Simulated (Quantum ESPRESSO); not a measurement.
# Monolayer GaS, strain +1 %: surface electronic structure, part 2 of 5

How far below the vacuum do the levels of monolayer GaS, strain +1 % lie, and where along the normal do they sit?

Quantum ESPRESSO 7.5; DFT, PBEsol, plane waves, ultrasoft GBRV pseudopotentials, scalar-relativistic.

So far: The structure; Projected DOS and spectra.

## (3) Relaxing the atoms

System of this step: GaS. The cell holds 4 atoms: 2 S and 2 Ga. Its edges and angles: a = 3.621 Å, b = 3.621 Å, c = 19.650 Å, α = 90.0°, β = 90.0°, γ = 120.0°. It derives from GaS. How the cell was made: sheets cut from a layered crystal; 1 sheet; biaxial strain (%): 1. Regions: L1, 1 atom (1 S); L2, 1 atom (1 Ga); L3, 1 atom (1 Ga); rest, 1 atom (1 S). Vacuum lies along c.

The cut or typed positions aren't at rest, and spectra shift with geometry, so the relaxation comes first. A dispersion term is on.

The input, relax.in:

```
&control
  calculation = 'relax'
  prefix = 'pes'
  outdir = './tmp'
  pseudo_dir = './pp'
  tprnfor = .true.
  nstep = 45
  forc_conv_thr = 0.00117
/
&system
  ibrav = 0
  nat = 4
  ntyp = 2
  ecutwfc = 40.0
  ecutrho = 200.0
  occupations = 'smearing'
  nbnd = 33
  smearing = 'fd'
  degauss = 0.00147
  vdw_corr = 'dft-d3'
  dftd3_version = 4
/
&electrons
  conv_thr = 2.4e-08
  mixing_beta = 0.3
  electron_maxstep = 120
  mixing_mode = 'local-TF'
/
&ions
/
ATOMIC_SPECIES
S 32.0600 s_pbesol_v1.4.uspp.F.UPF
Ga 69.7230 ga_pbesol_v1.4.uspp.F.UPF
CELL_PARAMETERS angstrom
 3.620850000 0.000000000 0.000000000
 -1.810425000 3.135748084 0.000000000
 0.000000000 0.000000000 19.650000000
ATOMIC_POSITIONS crystal
S 0.666666667 0.333333333 0.618320611
Ga 0.333333333 0.666666667 0.563104326
Ga 0.333333333 0.666666667 0.436895674
S 0.666666667 0.333333333 0.381679389
K_POINTS automatic
6 6 1 0 0 0
```

Launch:

```
$ OMP_NUM_THREADS=1 mpirun -n 4 pw.x -nk 4 -in relax.in > relax.out
```

Output:

```text
[banner, memory and clock lines left out]
Program PWSCF v.7.5 starts

          URL

     Message from routine setup:
     using ibrav=0 with symmetry is DISCOURAGED, use correct ibrav instead

     G-vector sticks info

     bravais-lattice index     =            0
     lattice parameter (alat)  =       6.8424  a.u.
     unit-cell volume          =    1505.6043 (a.u.)^3
     number of atoms/cell      =            4
     number of atomic types    =            2
     number of electrons       =        50.00
     number of Kohn-Sham states=           33
     kinetic-energy cutoff     =      40.0000  Ry
     charge density cutoff     =     200.0000  Ry
     scf convergence threshold =      2.4E-08
     mixing beta               =       0.3000
     number of iterations used =            8  local-TF  mixing
     energy convergence thresh.=      1.0E-04
     force convergence thresh. =      1.2E-03
     Exchange-correlation= SLA  PW   PSX  PSC
                           (   1   4  10   8   0   0   0)
     nstep                     =           45

     celldm(1)=   6.842415  celldm(2)=   0.000000  celldm(3)=   0.000000
     celldm(4)=   0.000000  celldm(5)=   0.000000  celldm(6)=   0.000000

     crystal axes: (cart. coord. in units of alat)
               a(1) = (   1.000000   0.000000   0.000000 )
               a(2) = (  -0.500000   0.866025   0.000000 )
               a(3) = (   0.000000   0.000000   5.426903 )

     reciprocal axes: (cart. coord. in units 2 pi/alat)
               b(1) = (  1.000000  0.577350 -0.000000 )
               b(2) = (  0.000000  1.154701  0.000000 )
               b(3) = (  0.000000 -0.000000  0.184267 )

     PseudoPot. # 1 for S  read from file:
     ./pp/s_pbesol_v1.4.uspp.F.UPF
     Pseudo is Ultrasoft + core correction, Zval =  6.0
     Generated by new atomic code, or converted to UPF format
     Using radial grid of  907 points,  6 beta functions with:
                l(1) =   0
                l(2) =   0
                l(3) =   1
                l(4) =   1
                l(5) =   2
                l(6) =   2
     Q(r) pseudized with  8 coefficients,  rinner =    1.300   1.300   1.300
                                                       1.300   1.300

     PseudoPot. # 2 for Ga read from file:
     ./pp/ga_pbesol_v1.4.uspp.F.UPF
     Pseudo is Ultrasoft + core correction, Zval = 19.0
     Generated by new atomic code, or converted to UPF format
     Using radial grid of  871 points,  6 beta functions with:
                l(1) =   0
                l(2) =   0
                l(3) =   1
                l(4) =   1
                l(5) =   2
                l(6) =   2
     Q(r) pseudized with  8 coefficients,  rinner =    1.250   1.250   1.250
                                                       1.250   1.250

     atomic species   valence    mass     pseudopotential
     S                 6.00    32.06000     S ( 1.00)
     Ga               19.00    69.72300     Ga( 1.00)

     12 Sym. Ops. (no inversion) found

   Cartesian axes

     site n.     atom                  positions (alat units)
         1        S      tau(   1) = (   0.5000000   0.2886751   3.3555657  )
         2        Ga     tau(   2) = (  -0.0000000   0.5773503   3.0559123  )
         3        Ga     tau(   3) = (  -0.0000000   0.5773503   2.3709902  )
         4        S      tau(   4) = (   0.5000000   0.2886751   2.0713368  )

     DFT-D3 Dispersion Correction (3-body terms):
       Reference C6 values for interpolation:

         atom   Coordination number   C6
         S          0.000           268.01
         S          0.995           261.99
         S          1.990           251.62
         Ga         0.000           967.50
         Ga         0.960           843.30
         Ga         1.931           515.75
         Ga         2.923           344.63

       Values used:

         atom   Coordination number  R0_AB[au]  C6      C8
         S          3.056            3.128    251.62  12327.26
         Ga         4.288            3.740    344.63  38742.75
         Ga         4.288            3.740    344.63  38742.75
         S          3.056            3.128    251.62  12327.26

         Molecular C6 ( Ry / a.u.^6 ) =      4729.62

     number of k points=     7  Fermi-Dirac smearing, width (Ry)=  0.0015
                       cart. coord. in units 2pi/alat
        k(    1) = (   0.0000000   0.0000000   0.0000000), wk =   0.0555556
        k(    2) = (   0.0000000   0.1924501   0.0000000), wk =   0.3333333
        k(    3) = (   0.0000000   0.3849002   0.0000000), wk =   0.3333333
        k(    4) = (   0.0000000  -0.5773503   0.0000000), wk =   0.1666667
        k(    5) = (   0.1666667   0.2886751   0.0000000), wk =   0.3333333
        k(    6) = (   0.1666667   0.4811252   0.0000000), wk =   0.6666667
        k(    7) = (   0.3333333   0.5773503   0.0000000), wk =   0.1111111

     Dense  grid:    71999 G-vectors     FFT dimensions: (  32,  32, 180)

     Smooth grid:    51467 G-vectors     FFT dimensions: (  27,  27, 150)

     Initial potential from superposition of free atoms

     starting charge      47.9999, renormalised to      50.0000

     negative rho (up, down):  2.220E-03 0.000E+00
     Starting wfcs are   32 randomized atomic wfcs +    1 random wfcs

     per-process dynamical memory:    64.7 Mb

     Self-consistent Calculation

     iteration #  1     ecut=    40.00 Ry     beta= 0.30
     Davidson diagonalization with overlap
     ethr =  1.00E-02,  avg # of iterations =  7.6

     negative rho (up, down):  2.394E-03 0.000E+00

     total energy              =    -878.57295044 Ry
     estimated scf accuracy    <       9.46611485 Ry

     iteration #  2     ecut=    40.00 Ry     beta= 0.30
     Davidson diagonalization with overlap
     ethr =  1.00E-02,  avg # of iterations =  1.6

     negative rho (up, down):  6.821E-03 0.000E+00

     total energy              =    -877.93350595 Ry
     estimated scf accuracy    <       2.69029974 Ry

     iteration #  3     ecut=    40.00 Ry     beta= 0.30
     Davidson diagonalization with overlap
     ethr =  5.38E-03,  avg # of iterations =  2.0

     negative rho (up, down):  1.741E-02 0.000E+00

     total energy              =    -878.16475161 Ry
     estimated scf accuracy    <       0.26269460 Ry

     iteration #  4     ecut=    40.00 Ry     beta= 0.30
     Davidson diagonalization with overlap
     ethr =  5.25E-04,  avg # of iterations =  4.6

     negative rho (up, down):  2.297E-02 0.000E+00

     total energy              =    -878.20489353 Ry
     estimated scf accuracy    <       0.12318618 Ry

[...]
k = 0.3333 0.5774 0.0000 (  6465 PWs)   bands (ev):

[...]
7.2618

     the Fermi energy is    -0.2879 ev

!    total energy              =    -878.24209124 Ry
[...]
smearing contrib. (-TS)   =       0.00000000 Ry
     internal energy E=F+TS    =    -878.24209124 Ry

     The total energy is F=E-TS. E is the sum of the following terms:
     one-electron contribution =   -3240.35718012 Ry
     hartree contribution      =    1622.15660479 Ry
     xc contribution           =    -112.69833650 Ry
     ewald contribution        =     852.70530152 Ry
     DFT-D3 Dispersion         =      -0.04848092 Ry

     convergence has been achieved in  12 iterations

[...]
Forces acting on atoms (cartesian axes, Ry/au):

     atom    1 type  1   force =    -0.00000000   -0.00000000   -0.00067750
     atom    2 type  2   force =     0.00000000    0.00000000   -0.00033727
     atom    3 type  2   force =     0.00000000    0.00000000    0.00033727
     atom    4 type  1   force =     0.00000000   -0.00000000    0.00067750

     Total force =     0.001070     Total SCF correction =     0.000087
     Energy error            =      2.1E-04 Ry
     Gradient error          =      6.8E-04 Ry/Bohr

     number of scf cycles    =   6
     number of bfgs steps    =   5

     energy             old  =    -878.2418774602 Ry
     energy             new  =    -878.2420912364 Ry

     CASE: energy            _new < energy            _old

     new trust radius        =       0.0072671282 bohr
     new conv_thr            =       0.0000000002 Ry

ATOMIC_POSITIONS (crystal)
S                0.6666666670        0.3333333330        0.6155191132
Ga               0.3333333330        0.6666666670        0.5617443044
Ga               0.3333333330        0.6666666670        0.4382556956
S                0.6666666670        0.3333333330        0.3844808868

     XML data file
     NEW-OLD atomic charge density approx. for the potential

[...]
per-process dynamical memory:    68.0 Mb

     Self-consistent Calculation

[...]
Threshold (ethr) on eigenvalues was too large:
     Diagonalizing with lowered threshold

[...]
total energy              =    -878.24209470 Ry
[...]
iteration #  3     ecut=    40.00 Ry     beta= 0.30
     Davidson diagonalization with overlap
     ethr =  2.92E-08,  avg # of iterations =  2.0

[...]
total energy              =    -878.24209664 Ry
     estimated scf accuracy    <       0.00000071 Ry

     iteration #  4     ecut=    40.00 Ry     beta= 0.30
     Davidson diagonalization with overlap
     ethr =  1.42E-09,  avg # of iterations =  2.3

     negative rho (up, down):  3.132E-04 0.000E+00

     total energy              =    -878.24209664 Ry
     estimated scf accuracy    <       0.00000034 Ry

     iteration #  5     ecut=    40.00 Ry     beta= 0.30
     Davidson diagonalization with overlap
     ethr =  6.84E-10,  avg # of iterations =  2.0

     negative rho (up, down):  3.201E-04 0.000E+00

     total energy              =    -878.24209669 Ry
     estimated scf accuracy    <       0.00000007 Ry

     iteration #  6     ecut=    40.00 Ry     beta= 0.30
     Davidson diagonalization with overlap
     ethr =  1.48E-10,  avg # of iterations =  4.3

     negative rho (up, down):  3.285E-04 0.000E+00

     total energy              =    -878.24209669 Ry
     estimated scf accuracy    <       0.00000003 Ry

     iteration #  7     ecut=    40.00 Ry     beta= 0.30
     Davidson diagonalization with overlap
     ethr =  5.64E-11,  avg # of iterations =  3.4

     negative rho (up, down):  3.425E-04 0.000E+00

     total energy              =    -878.24209669 Ry
     estimated scf accuracy    <          9.7E-09 Ry

     iteration #  8     ecut=    40.00 Ry     beta= 0.30
     Davidson diagonalization with overlap
     ethr =  1.95E-11,  avg # of iterations =  2.4

     negative rho (up, down):  3.440E-04 0.000E+00

     total energy              =    -878.24209670 Ry
     estimated scf accuracy    <          4.2E-09 Ry

     iteration #  9     ecut=    40.00 Ry     beta= 0.30
     Davidson diagonalization with overlap
     ethr =  8.35E-12,  avg # of iterations =  2.0

     negative rho (up, down):  3.461E-04 0.000E+00

     total energy              =    -878.24209671 Ry
     estimated scf accuracy    <          9.5E-10 Ry

     iteration # 10     ecut=    40.00 Ry     beta= 0.30
     Davidson diagonalization with overlap
     ethr =  1.91E-12,  avg # of iterations =  2.3

     negative rho (up, down):  3.469E-04 0.000E+00

     End of self-consistent calculation

          k = 0.0000 0.0000 0.0000 (  6351 PWs)   bands (ev):

[...]
5.4141

          k = 0.0000 0.1925 0.0000 (  6400 PWs)   bands (ev):

[...]
5.7198

          k = 0.0000 0.3849 0.0000 (  6454 PWs)   bands (ev):

[...]
6.7327

          k = 0.0000-0.5774 0.0000 (  6466 PWs)   bands (ev):

[...]
7.5418

          k = 0.1667 0.2887 0.0000 (  6425 PWs)   bands (ev):

[...]
5.8851

          k = 0.1667 0.4811 0.0000 (  6443 PWs)   bands (ev):

   -94.8520 -94.8518 -94.8508 -94.8504 -94.8183 -94.8018 -15.8003 -15.7252
   -15.6073 -15.5303 -15.4641 -15.4093 -15.4077 -15.3364 -15.3002 -15.1722
   -13.1395 -12.9903  -8.0459  -7.1209  -4.8778  -4.3626  -4.1792  -3.1577
    -2.3453   1.6287   2.2021   3.5495   4.0749   4.2651   5.9791   6.8396
     6.9573

          k = 0.3333 0.5774 0.0000 (  6465 PWs)   bands (ev):

   -94.8518 -94.8518 -94.8508 -94.8508 -94.8185 -94.8018 -15.8055 -15.7354
   -15.6057 -15.5401 -15.4521 -15.4182 -15.4086 -15.3224 -15.3137 -15.1660
   -12.8508 -12.7391  -8.1372  -7.2139  -5.6755  -5.2531  -3.6554  -2.9717
    -2.7968   1.3020   2.5319   3.6143   4.4449   5.6964   6.5227   7.1822
     7.2644

     the Fermi energy is    -0.2890 ev

!    total energy              =    -878.24209672 Ry
     estimated scf accuracy    <          1.3E-10 Ry
     smearing contrib. (-TS)   =       0.00000000 Ry
     internal energy E=F+TS    =    -878.24209672 Ry

     The total energy is F=E-TS. E is the sum of the following terms:
     one-electron contribution =   -3243.12190307 Ry
     hartree contribution      =    1623.53719460 Ry
     xc contribution           =    -112.70109612 Ry
     ewald contribution        =     854.09222610 Ry
     DFT-D3 Dispersion         =      -0.04851823 Ry

     convergence has been achieved in  10 iterations

     negative rho (up, down):  3.469E-04 0.000E+00

     Forces acting on atoms (cartesian axes, Ry/au):

     atom    1 type  1   force =     0.00000000    0.00000000    0.00000305
     atom    2 type  2   force =     0.00000000    0.00000000    0.00008656
     atom    3 type  2   force =     0.00000000    0.00000000   -0.00008656
     atom    4 type  1   force =     0.00000000    0.00000000   -0.00000305

     Total force =     0.000122     Total SCF correction =     0.000065
     SCF correction compared to forces is large: reduce conv_thr to get better values
     Energy error            =      5.5E-06 Ry
     Gradient error          =      8.7E-05 Ry/Bohr

     bfgs converged in   7 scf cycles and   6 bfgs steps
     (criteria: energy <  1.0E-04 Ry, force <  1.2E-03 Ry/Bohr)

     End of BFGS Geometry Optimization

     Final energy             =    -878.2420967155 Ry

     File ./tmp/pes.bfgs deleted, as requested
Begin final coordinates

ATOMIC_POSITIONS (crystal)
S                0.6666666670        0.3333333330        0.6155191132
Ga               0.3333333330        0.6666666670        0.5617443044
Ga               0.3333333330        0.6666666670        0.4382556956
S                0.6666666670        0.3333333330        0.3844808868
End final coordinates

     XML data file, charge density, pseudopotentials, collected wavefunctions

                                        0.00s GPU  (     680 calls)
```

Elapsed: 7.9 min, on 4 MPI ranks of Intel Xeon at 2.50GHz (Skylake/Cascade Lake), shared host; 20 min of CPU time.

Step by step:

| step | energy less that of the first step (eV) | largest force (eV/Å) |
| --- | --- | --- |
| 1 | 0.0000 | 0.2503 |
| 2 | -0.0030 | 0.2270 |
| 3 | -0.0058 | 0.1990 |
| 4 | -0.0096 | 0.1601 |
| 5 | -0.0138 | 0.1032 |
| 6 | -0.0167 | 0.0174 |
| 7 | -0.0168 | 0.0022 |

The atoms that moved most (Å):

| atom | dx | dy | dz | length |
| --- | --- | --- | --- | --- |
| S4 | 0.000 | 0.000 | 0.055 | 0.055 |
| S1 | 0.000 | 0.000 | -0.055 | 0.055 |
| Ga2 | 0.000 | 0.000 | -0.027 | 0.027 |
| Ga3 | 0.000 | 0.000 | 0.027 | 0.027 |

A gap read on the k-mesh alone can miss the band edges.

This step gave:

| Property | Result |
| --- | --- |
| free energy | -11949.0925 eV |
| Fermi energy | -0.2890 eV |
| gap on the k-mesh | 2.288 eV |

The relaxation ends 4.2 meV an atom lower, with a largest force of 0.0022 eV/Å.

(Part 2 of 5 ends here.)

[Logs are printed without paths, hosts, clocks, repeated set-up lines and the standing remarks that a program may print on its own settings, such as how far it seeks lower states.]

[Hosts, paths, dates, database ids (printed as entryN), source tags and the programs' standing remarks are cut or masked in the printed files.]

[Maps of the electrostatic potential energy from the unnamed code leave out the sawtooth potential of an applied field or a dipole correction, so their vacuum need not be flat; work functions include it.]
